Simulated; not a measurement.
# From PBE to G0W0: GaSe (P6_3/mmc), part 2 of 2

How far does one-shot GW move the PBE gap of GaSe (P6_3/mmc)?

PBE, then G0W0 on it, plane waves, PAW. Known limits of the many-body steps: finite bands, screening cutoff and k mesh; no spin-orbit coupling in G0W0; d shells not analysed.

So far. Step 2 (The PBE band structure): Over mesh and path the gap is 0.992 eV, direct, at k = Γ.

The database entry behind the starting cell differs from later determinations by our own check (a about 0.4 % short), so it need not match the best structure at ambient conditions.

In doubt: masses and optical values from hybrid runs of this build are listed as unsure (in some of the runs), which bears on the screening that GW takes from such a start.

## (3) One-shot GW

G0W0 replaces the xc potential by a self-energy built once from the orbitals of the start. Levels are corrected in the window of bands that the input names, at points of the mesh.

This step: G0W0 on PBE, plane waves, PAW.

The input, input.yaml:

```yaml
crystal:
  lattice:
    - [3.742, 0.0, 0.0]
    - [-1.871, 3.240667061, 0.0]
    - [0.0, 0.0, 15.919]
  atoms:
    - { symbol: Ga, position: [0.3333333333, 0.6666666667, 0.1733547625] }
    - { symbol: Ga, position: [0.6666666667, 0.3333333333, 0.6733547625] }
    - { symbol: Ga, position: [0.3333333333, 0.6666666667, 0.3266452375] }
    - { symbol: Ga, position: [0.6666666667, 0.3333333333, 0.8266452375] }
    - { symbol: Se, position: [0.3333333333, 0.6666666667, 0.5987468673] }
    - { symbol: Se, position: [0.6666666667, 0.3333333333, 0.0987468673] }
    - { symbol: Se, position: [0.3333333333, 0.6666666667, 0.9012531327] }
    - { symbol: Se, position: [0.6666666667, 0.3333333333, 0.4012531327] }
kpoints:
  mp_grid: { grid: [6, 6, 2] }
hamiltonian:
  xc: pbe
scf:
  occupations: { method: fixed }
gw:
  n_empty_bands: 1058
  ecut_chi: 180.0
  qp_bands: [v2, c2]
  qp_kpoints: band_edges
  screening: { model: contour_deformation }
```

Command:

```console
> dft run input.yaml --threads 3 --pin off --max-ram 64512MiB --backend cuda --events-out ev --progress --plain --runs-dir out --devices 1 --max-vram 24GiB  # rebuilt from the run's record
```

Numbers of over 12 decimals in the logs are rounded to 6 here.

The program printed:

```text
GPUs: using 1 of 1 available (devices: 1).
[...]
GPU FFT provider: cuFFT
GPU libraries: cuBLAS 13.8.2, cuFFT 12.4.0, cuSOLVER 12.3.4
Crystal: 8 atoms, lattice volume = 193.043 Å³
Basis set: ecut = 420 eV, 3797 PW (Γ)
Bands: 70, of which v1, the nominal top of the filled ones, is band 58 counted from 1 (57 counted from 0)
Symmetry: 24 space group operations
[...]
k-points: 14 of 72
[...]
GPU buffer pool allocated for 78732 grid points (all kernels)
[...]
SCF iter   1: F=—  HF=-37012.953740 eV  |F-HF|=—  |Δ(HF+E_count)|=         —  Δρ=1.23e-3  dr2=1.84e-3  ethr=1.77e-3  ⟨swp⟩=4.7  Hψ=3020  notcnv=0  defer=134
[...]
SCF iter   7: F=-37012.950972 eV  HF=-37012.950972 eV  |F-HF|=2.67e-8  |Δ(HF+E_count)|=   5.98e-7  Δρ=4.40e-6  dr2=4.90e-8  ethr=8.62e-11  ⟨swp⟩=8.9  Hψ=3814  notcnv=0
SCF 1 converged in 7 iterations: F = -37012.950972 eV  dr2 = 4.90e-8
[...]
NSCF: frozen V_eff on 14 k-points
the band table was solved once the SCF had ended and its energy, with any forces and stress, was formed, with the checks that follow a solve (3712 applications of the Hamiltonian). They found nothing against the state; the energy, forces and stress were not computed again (output.eigenvalues in the input reference)
[...]
WARN: eigensolver did not converge (k=1): 2 band(s) unlocked after 6 eigensolves, warm-restarted (20 sweeps on the last) at ethr=4.63e-11 eV (storage-precision floor; scheduled 1.00e-12 eV) (lowest unlocked band 1117, counted from 0; max residual 2.04e-4 eV among the unlocked bands, 2.04e-4 eV over every band; other slots of this pass that fall short are told together in one closing line; warning suppressed until the next SCF loop or pass starts)
G₀W₀ screening: q 1/14
[... further progress lines ...]
SCF converged after 7 iterations
Free energy (F): -37012.950972 eV
[...]
Internal energy: -37012.950972 eV  (E = F + TS)
E sigma→0 (E₀):  -37012.950972 eV
Fermi energy:    7.559399 eV
[...]
--- Band table (eV; the first three rows and the last of 14) ---
  k-point 0: bands = [... 54 lower, 6.2997, 6.4259, 6.4259, 7.5594, 8.5512, 9.5868, 9.8213, 9.9312, ... 8 higher]
  k-point 1: bands = [... 54 lower, 6.3847, 6.3847, 6.6452, 6.6452, 9.2198, 9.2198, 9.8663, 9.8663, ... 8 higher]
  k-point 2: bands = [... 54 lower, 5.8924, 6.0709, 6.3054, 7.2498, 9.8412, 10.0539, 10.1911, 10.3914, ... 8 higher]
  k-point 13: bands = [... 54 lower, 4.8179, 4.8179, 5.5858, 5.5858, 9.2068, 9.2068, 10.0152, 10.0152, ... 8 higher]
--- G₀W₀: contour deformation, 7 samples at zero and on the imaginary axis and 1 off it, 72 q-points, 1058 empty bands' worth ---
  eigenvalues of the whole cell's RPA ε∞ on this k-mesh (on a slab, of 1 + 4πα/V) = 7.7507, 8.4567, 8.4567; static W/v taken at q = 0 is 0.119748
  band pass: the eigensolver left bands unlocked in 1 slot; of largest residual, k=1: 1 band unlocked, the lowest band 1118 (counted from 1), max residual 2.04e-4 eV over all its bands; `*` marks the rows of those k-points, and any row can be off: every row's sums read bands of every k-point
  bands read: the sum over 1116 bands ends inside a degenerate multiplet in 1 slot, whose members it reads at an even weight; the widest, k=0: bands 1116 to 1117 (counted from 1) at 1/2 each
  gw.qp_kpoints: band_edges: 11 of 14 stored k-points solved, in 1 pass; an edge of the gap read off the rows below is read off those points alone
    valence top: of the k-points left out ik 9 came nearest to being solved in a further pass, in band 58 (counted from 1, as in the quasiparticle table): it holds the edge there only if its correction is more favourable than any solved in that band by at least 0.978 eV; those differ by 0.110 eV
    conduction bottom: of the k-points left out ik 10 came nearest to being solved in a further pass, in band 59 (counted from 1, as in the quasiparticle table): it holds the edge there only if its correction is more favourable than any solved in that band by at least 0.757 eV; those differ by 0.298 eV
    ik  band        ε_KS         Σx   Σc(E_QP)       V_xc       Z   E_QP_lin       E_QP  E_QP is
     0    57      6.4259   -18.4270     1.4660   -16.1674  0.7629     5.6188     5.6323  root
     0    58      7.5594   -16.9973     0.9340   -15.2992  0.7692     6.7855     6.7954  root
     0    59      8.5512   -10.7659    -3.7631   -14.7201  0.7901     8.7427     8.7423  root
     0    60      9.5868   -10.7893    -4.0036   -14.9957  0.7780     9.7902     9.7896  root
     1    57      6.6452   -16.0677     0.9752   -14.3614  0.7649     5.9034     5.9141  root *
     1    58      6.6452   -16.0677     0.9752   -14.3614  0.7649     5.9034     5.9141  root *
     1    59      9.2198   -11.2735    -3.7076   -15.1250  0.7816     9.3640     9.3637  root *
     1    60      9.2198   -11.2735    -3.7076   -15.1250  0.7816     9.3640     9.3637  root *
     2    57      6.3054   -15.9607     1.3729   -13.7569  0.7614     5.4570     5.4745  root
     2    58      7.2498   -16.9305     1.0636   -15.0901  0.7673     6.4617     6.4729  root
     2    59      9.8412   -11.0717    -4.0210   -15.3162  0.7763    10.0654    10.0647  root
     2    60     10.0539    -7.8075    -4.0771   -11.9964  0.7844    10.1659    10.1657  root
     3    57      6.8698   -16.6939     1.1921   -14.7067  0.7650     6.0615     6.0747  root
     3    58      6.8698   -16.6939     1.1921   -14.7067  0.7650     6.0615     6.0747  root
     3    59      9.9442   -10.1531    -4.0523   -14.4001  0.7774    10.1395    10.1389  root
     3    60      9.9442   -10.1531    -4.0523   -14.4001  0.7774    10.1395    10.1389  root
     4    57      6.0722   -15.9788     1.3641   -13.8108  0.7594     5.2521     5.2682  root
     4    58      6.2154   -16.2998     1.3630   -14.1116  0.7614     5.3739     5.3902  root
     4    59      8.9383    -7.4612    -3.6771   -11.1369  0.7924     8.9369     8.9369  root
     4    60      9.2485    -9.7349    -3.8360   -13.7343  0.7830     9.4123     9.4119  root
     5    57      6.1696   -16.1985     1.3590   -14.0288  0.7604     5.3430     5.3588  root
     5    58      6.1696   -16.1985     1.3590   -14.0288  0.7604     5.3430     5.3588  root
     5    59      9.2264    -8.0896    -3.7470   -11.8700  0.7880     9.2598     9.2598  root
     5    60      9.2264    -8.0896    -3.7470   -11.8700  0.7880     9.2598     9.2598  root
     6    57      5.2565   -17.0977     2.0004   -14.2703  0.7390     4.4079     4.4295  root
     6    58      5.6870   -15.8707     1.4535   -13.5843  0.7587     4.8366     4.8542  root
     6    59      8.5920    -9.3940    -3.6584   -13.1772  0.7889     8.7170     8.7167  root
     6    60      8.8178    -7.9721    -3.5626   -11.5058  0.7905     8.7888     8.7888  root
     7    57      5.3656   -15.7121     1.5807   -13.3033  0.7532     4.5185     4.5375  root
     7    58      5.3656   -15.7121     1.5807   -13.3033  0.7532     4.5185     4.5375  root
     7    59      8.9450    -9.0725    -3.7035   -12.8638  0.7866     9.0329     9.0328  root
     7    60      8.9450    -9.0725    -3.7035   -12.8638  0.7866     9.0329     9.0328  root
     8    57      6.3955   -16.2741     1.3195   -14.1271  0.7633     5.5516     5.5680  root
     8    58      6.5776   -16.5793     1.2893   -14.4893  0.7623     5.7625     5.7768  root
     8    59     10.0489    -7.9733    -3.8940   -11.9053  0.7813    10.0869    10.0869  root
     8    60     10.1679   -10.7610    -4.1494   -15.1666  0.7697    10.4252    10.4241  root
    12    57      5.3002   -15.8946     1.5716   -13.4821  0.7558     4.4401     4.4594  root
    12    58      5.3002   -15.8946     1.5716   -13.4821  0.7558     4.4401     4.4594  root
    12    59      8.9359    -6.7396    -3.5148   -10.1798  0.7914     8.8613     8.8613  root
    12    60      9.5807    -7.5349    -3.7046   -11.2082  0.7819     9.5494     9.5494  root
    13    57      5.5858   -16.7940     1.7008   -14.2543  0.7519     4.7277     4.7469  root
    13    58      5.5858   -16.7940     1.7008   -14.2543  0.7519     4.7277     4.7469  root
    13    59      9.2068    -7.0121    -3.5914   -10.5451  0.7881     9.1483     9.1483  root
    13    60      9.2068    -7.0121    -3.5914   -10.5451  0.7881     9.1483     9.1483  root
```

The job ended after 1.8 min (1 × NVIDIA H100 80GB HBM3 (shared by 3 runs) with 3 threads of AMD EPYC 7R13 (Zen 3), shared host; peak memory 4.7 GiB).

This step gave:

```yaml
bands_summed: 1116
rpa_eps_infinity_on_this_mesh_eigenvalues: 7.751, 8.457, 8.457
plane_waves_in_the_screening_matrix: 1025
q_points_in_the_mesh: 72
g0w0_gap_over_the_corrected_points: 1.921 eV
k_of_the_valence_top: 0, 0, 0
k_of_the_conduction_bottom: 0, -0.5, 0
starting_gap_on_the_mesh: 0.9918 eV
z_at_the_valence_top: 0.7692
z_at_the_conduction_bottom: 0.7889
least_direct_g0w0_gap_over_the_corrected_points: 1.947 eV
```

Over 11 of 14 irreducible mesh points the G0W0 gap is 1.921 eV, from k = Γ to k = (0.000, -0.500, 0.000). The PBE gap of this run on the mesh is 0.992 eV. Other states bound it: the two that bound the G0W0 gap lie 1.033 eV apart in PBE, so state for state the correction is 1.921 − 1.033 = +0.888 eV, while gap against gap it is 1.921 − 0.992 = +0.929 eV. The start of this run differs from the step before in mesh (12×12×2 and 6×6×2). The program's warnings for this run: eigensolver not converged.

Labels follow the order of the start: v1 is the top filled band, c1 the lowest empty one; levels that stay degenerate share a row, the window can cut a multiplet, doubted levels are not marked in this list, bands outside the window were not corrected, and the list may be a part of the corrected levels. Levels before and after the correction, in eV, zero at the valence-band top of each column:

```csv
,conduction bottom,valence top
Kohn-Sham,0.99,0.00
G0W0,1.92,0.00
```

```csv
,level,occupation,energy (eV)
Kohn-Sham,Γ v2,2,-1.133
Kohn-Sham,Γ v1,2,0.000
Kohn-Sham,Γ c1,0,0.992
Kohn-Sham,Γ c2,0,2.027
Kohn-Sham,(0 -0.5 0) v2,2,-2.303
Kohn-Sham,(0 -0.5 0) v1,2,-1.872
Kohn-Sham,(0 -0.5 0) c1,0,1.033
Kohn-Sham,(0 -0.5 0) c2,0,1.258
G0W0,Γ v2,2,-1.163
G0W0,Γ v1,2,0.000
G0W0,Γ c1,0,1.947
G0W0,Γ c2,0,2.994
G0W0,(0 -0.5 0) v2,2,-2.366
G0W0,(0 -0.5 0) v1,2,-1.941
G0W0,(0 -0.5 0) c1,0,1.921
G0W0,(0 -0.5 0) c2,0,1.993
```

The parts of the quasiparticle energy for the two states that bound the G0W0 gap, in eV on the run's own scale (QP = start + Σx + Σc − Vxc, with Σc at the quasiparticle energy):

```csv
edge,k,band,start,Σx,Σc,Vxc,Z,QP
valence top,Γ,58,7.559,−16.997,0.934,−15.299,0.769,6.795
conduction bottom,"(0.000, -0.500, 0.000)",59,8.592,−9.394,−3.658,−13.177,0.789,8.717
```

## (4) Spin-orbit coupling

This run has two-component orbitals with spin-orbit coupling.

This step: DFT, PBE with spin-orbit coupling, plane waves, PAW.

input.yaml, the sections that differ from step 3:

```yaml
kpoints:
  mp_grid: { grid: [12, 12, 2] }
  band_path:
    path:
      - [0.0, 0.0, 0.0]
      - [0.5, 0.0, 0.0]
      - [0.33333333, 0.33333333, 0.0]
      - [0.0, 0.0, 0.5]
      - [0.5, 0.0, 0.5]
      - [0.33333333, 0.33333333, 0.5]
    npoints: 1
scf:
  occupations: { method: fermi_dirac, width: 0.02 }
  n_extra_bands: 12
magnetization:
  noncollinear: true
  spin_orbit: true
output:
  eigenvalues: true
# crystal, hamiltonian: as in step 3
# gw: removed
```

The program printed:

```text
[...]
GPUs: using 1 of 1 available (devices: 1).
[...]
non-collinear run that drives no moment, with spin-orbit: no starting moment large enough to seed its density (crystal.atoms[].spin), no starting occupations that ask for one, no magnetisation constraint and no magnetic field, so the semilocal B_xc is pinned to zero
[...]
GPU FFT provider: cuFFT
GPU libraries: cuBLAS 13.8.2, cuFFT 12.4.0, cuSOLVER 12.3.4
Crystal: 8 atoms, lattice volume = 193.043 Å³
Basis set: ecut = 420 eV, 3797 PW (Γ)
Bands: 128, of which v1, the nominal top of the filled ones, is band 116 counted from 1 (115 counted from 0)
Symmetry: 24 space group operations + 24 with time reversal
[...]
k-points: 38 of 288
Projection manifold: j_resolved (fully-relativistic pseudo-atomic orbitals)
[...]
GPU buffer pool allocated for 78732 grid points (all kernels)
[...]
SCF iter   1: F=—  HF=-37019.980430 eV  |F-HF|=—  |Δ(HF+E_count)|=         —  Δρ=6.18e-2  dr2=3.17e1  dr2_m=0.00e0 (ungated)  ethr=3.10e-3  |M|=0.00e0 ∫|m|=0.00e0 μB  |m|>n=0.0e0 m-floor=0.0e0 τ_xc=0.0e0  β_m=0.30  ⟨swp⟩=6.1  Hψ=10496  notcnv=0
[...]
spin=Noncollinear: Resta preconditioning applied to the charge; magnetization (m_x, m_y, m_z) channels mix plain (no charge-response kernel on spin).
SCF iter   2: F=—  HF=-37015.223029 eV  |F-HF|=—  |Δ(HF+E_count)|=    4.76e0  Δρ=3.35e-2  dr2=5.32e0  dr2_m=0.00e0 (ungated)  ethr=3.10e-3  |M|=0.00e0 ∫|m|=0.00e0 μB  |m|>n=0.0e0 m-floor=0.0e0 τ_xc=0.0e0  β_m=0.40  ⟨swp⟩=4.0  Hψ=4704  notcnv=0  defer=168
[...]
SCF iter  10: F=-37013.952478 eV  HF=-37013.952478 eV  |F-HF|=9.10e-8  |Δ(HF+E_count)|=   1.89e-6  Δρ=4.21e-6  dr2=4.43e-8  dr2_m=0.00e0 (ungated)  ethr=8.62e-11  |M|=0.00e0 ∫|m|=0.00e0 μB  |m|>n=0.0e0 m-floor=0.0e0 τ_xc=0.0e0  ⟨swp⟩=8.2  Hψ=10713  notcnv=0
SCF 1 converged in 10 iterations: F = -37013.952478 eV  dr2 = 4.43e-8
[...]
SCF converged after 10 iterations
Magnetization: |M| = 0.0000 μB,  M = (+0.0000, +0.0000, +0.0000) μB
Absolute magnetization: 0.0000 μB (∫|m|)
  site 0: m = (+0.0000, +0.0000, +0.0000) μB, |m| = 0.0000 μB  (R = 1.01 Å)
  site 1: m = (+0.0000, +0.0000, +0.0000) μB, |m| = 0.0000 μB  (R = 1.01 Å)
  site 2: m = (+0.0000, +0.0000, +0.0000) μB, |m| = 0.0000 μB  (R = 1.01 Å)
  site 3: m = (+0.0000, +0.0000, +0.0000) μB, |m| = 0.0000 μB  (R = 1.01 Å)
  site 4: m = (+0.0000, +0.0000, +0.0000) μB, |m| = 0.0000 μB  (R = 1.02 Å)
  site 5: m = (+0.0000, +0.0000, +0.0000) μB, |m| = 0.0000 μB  (R = 1.02 Å)
  site 6: m = (+0.0000, +0.0000, +0.0000) μB, |m| = 0.0000 μB  (R = 1.02 Å)
  site 7: m = (+0.0000, +0.0000, +0.0000) μB, |m| = 0.0000 μB  (R = 1.02 Å)
Free energy (F): -37013.952478 eV
[...]
Internal energy: -37013.952478 eV  (E = F + TS)
E sigma→0 (E₀):  -37013.952478 eV
Fermi energy:    8.065302 eV
[...]
--- Band table (eV; the first three rows and the last of 38) ---
  k-point 0: bands = [... 112 lower, 6.5657, 6.5657, 7.5841, 7.5841, 8.5517, 8.5517, 9.5856, 9.5856, ... 8 higher]
  k-point 1: bands = [... 112 lower, 6.6984, 6.6984, 6.6984, 6.6984, 9.2207, 9.2207, 9.2207, 9.2207, ... 8 higher]
  k-point 2: bands = [... 112 lower, 6.3464, 6.3464, 7.5058, 7.5058, 9.1339, 9.1339, 9.9175, 9.9175, ... 8 higher]
  k-point 37: bands = [... 112 lower, 5.5591, 5.5591, 5.6119, 5.6119, 9.1900, 9.1900, 9.2212, 9.2212, ... 8 higher]
```

Elapsed: 7.5 s, on 1 × NVIDIA H100 80GB HBM3 (shared by 3 runs) with 3 threads; peak memory 1.1 GiB.

This step gave:

```
gap                  : 0.9676 eV
valence top at       : Γ
conduction bottom at : Γ
least direct gap     : 0.9676 eV
```

Over mesh and listed points the gap is 0.968 eV, direct, at k = Γ. PBE+SOC against PBE: 0.968 − 0.992 = −0.024 eV, with the same mesh, set of files (read in its fully relativistic form for the spin-orbit run) and cutoff, and both edges at the same k points. The spin-orbit run sees mesh and listed points alone, so its gap is an upper bound: the coupling can move an edge off these points, and the change over the zone, its sign included where it is small, is not known.

## (5) The runs together

Each gap is the least one over the points named; times are wall times on shared hosts, not benchmarks. A G0W0 time includes the run's own self-consistent start. Runs with listed points see these and the mesh alone, so an edge that moves elsewhere is missed. Rows marked * are further runs, not shown as steps, whose inputs differ from the G0W0 step on the same start in the columns given; solver thresholds can differ too.

```csv
level,mesh,"files, cutoff","bands summed, screening",points,gap (eV),valence top,conduction bottom,least direct gap (eV),time
PBE,12×12×2,"soft_2 PAW, 420 eV",-,mesh and path,0.992,Γ,Γ,0.992,6.5 s
PBE+SOC,12×12×2,"soft_2 PAW, 420 eV",-,mesh and listed points,0.968,Γ,Γ,0.968,7.5 s
G0W0@PBE*,6×6×2,"soft_2 PAW, 420 eV","231, 54 eV",12 of 14 irreducible mesh points,1.729,Γ,"(0.000, -0.500, 0.000)",1.956,16 s
G0W0@PBE*,6×6×2,"soft_2 PAW, 420 eV","549, 108 eV",11 of 14 irreducible mesh points,1.900,Γ,"(0.000, -0.500, 0.000)",1.977,38 s
G0W0@PBE,6×6×2,"soft_2 PAW, 420 eV","1116, 180 eV",11 of 14 irreducible mesh points,1.921,Γ,"(0.000, -0.500, 0.000)",1.947,1.8 min
G0W0@PBE*,6×6×2,"soft_2 PAW, 420 eV","1116, 180 eV, plasmon pole",11 of 14 irreducible mesh points,1.942,Γ,"(0.000, -0.500, 0.000)",1.998,1.8 min
```

## (6) Results

* PBE gap over mesh and path: 0.992 eV, direct, at k = Γ
* G0W0@PBE gap over 11 of 14 irreducible mesh points: 1.921 eV, from k = Γ to k = (0.000, -0.500, 0.000)
* PBE+SOC gap over mesh and listed points: 0.968 eV
* GW settings: 6×6×2 mesh, 1058 empty bands, screening to 180 eV
* known limits: finite bands, screening cutoff and k mesh; no spin-orbit coupling in G0W0; d shells not analysed

Over 11 of 14 irreducible mesh points the G0W0 gap is 1.921 eV, from k = Γ to k = (0.000, -0.500, 0.000). The PBE gap of this run on the mesh is 0.992 eV. Other states bound it: the two that bound the G0W0 gap lie 1.033 eV apart in PBE, so state for state the correction is 1.921 − 1.033 = +0.888 eV, while gap against gap it is 1.921 − 0.992 = +0.929 eV. The valence state moves by 6.795 − 7.559 = −0.764 eV and the conduction state by 8.717 − 8.592 = +0.125 eV, on the run's own scale; with 231 bands the edge states move by −0.195 and +0.276 eV, so the split between the edges depends on the bands and cutoff. Both edges that PBE shows over mesh and path lie at k points where levels were corrected. G0W0 has the conduction bottom at another k point than that. Levels at other points were not corrected, so a lower G0W0 gap elsewhere in the zone is not ruled out. From 231 bands and 54 eV to 1116 bands and 180 eV the gap moves by 1.921 − 1.729 = +0.192 eV (rung by rung 1.729, 1.900, 1.921 eV); bands and screening cutoff rise together, so their parts are not told apart. The states that bound the gap change along the series, so no limit is drawn and it is not known. With the plasmon pole model in place of the contour deformation model and all else as in the G0W0@PBE row with 1116 bands, the gap differs by 1.942 − 1.921 = +0.021 eV. G0W0 on other starts in this series, not shown as steps and not all at these settings: 2.288 eV on HSE06 (6×6×2, soft_2 PAW, 1116 bands, 180 eV) and 1.808 eV on LDA (6×6×2, soft_2 PAW, 1116 bands, 180 eV). PBE+SOC against PBE: 0.968 − 0.992 = −0.024 eV, with the same mesh, set of files (read in its fully relativistic form for the spin-orbit run) and cutoff, and both edges at the same k points. The spin-orbit run sees mesh and listed points alone, so its gap is an upper bound: the coupling can move an edge off these points, and the change over the zone, its sign included where it is small, is not known. What spin-orbit coupling does to the G0W0 levels was not computed, so no sum with the G0W0 gap is formed. For the G0W0 step: the program's warnings for this run: eigensolver not converged. For the further run with 1116 bands on the 6×6×2 mesh, the program warns: eigensolver not converged. The G0W0 runs are scalar-relativistic. One-shot GW is known to converge slowly in bands for compounds with shallow d shells. The cell holds Ga; the filling of the d shell and its place against the gap were not analysed here. No pair of G0W0 runs that differ in the mesh alone is shown (6×6×2 is a supercell whose nearest images lie 22 Å apart), so the error from the mesh is not known here. G0W0@PBE runs of this series with other atomic data on the same mesh, not shown as steps, give 1.935 eV (hard PAW, 1020 eV, 1643 bands, screening to 234 eV); where bands and cutoffs differ too, the part of the files is not isolated.

[Paths, hosts, dates, memory and timing lines, banners, echoed tables and standing remarks are left out of the program output.]

[Logs are printed without paths, hosts, clocks, repeated set-up lines and the standing remarks that a program may print on its own settings, such as how far it seeks lower states.]

[Runs of the session that timed out or met a known fault of the program may be left out.]

[Cells called generated may have been cut or substituted from an entry of the Crystallography Open Database or the Materials Project.]

[Hosts, paths, dates, database ids (printed as entryN), source tags and the programs' standing remarks are cut or masked in the printed files.]

[Where an RPA ε∞ is given, it is that of the G0W0 mesh and is not shown converged in it. Names of k-points follow the symmetry that the program found, which can be lower than the space group named. Band edges on a path are those of the sampled points; other points can move an edge, and change direct to indirect where valleys lie close.]

[Hybrid gaps are those of their k-mesh and are not shown converged in it.]
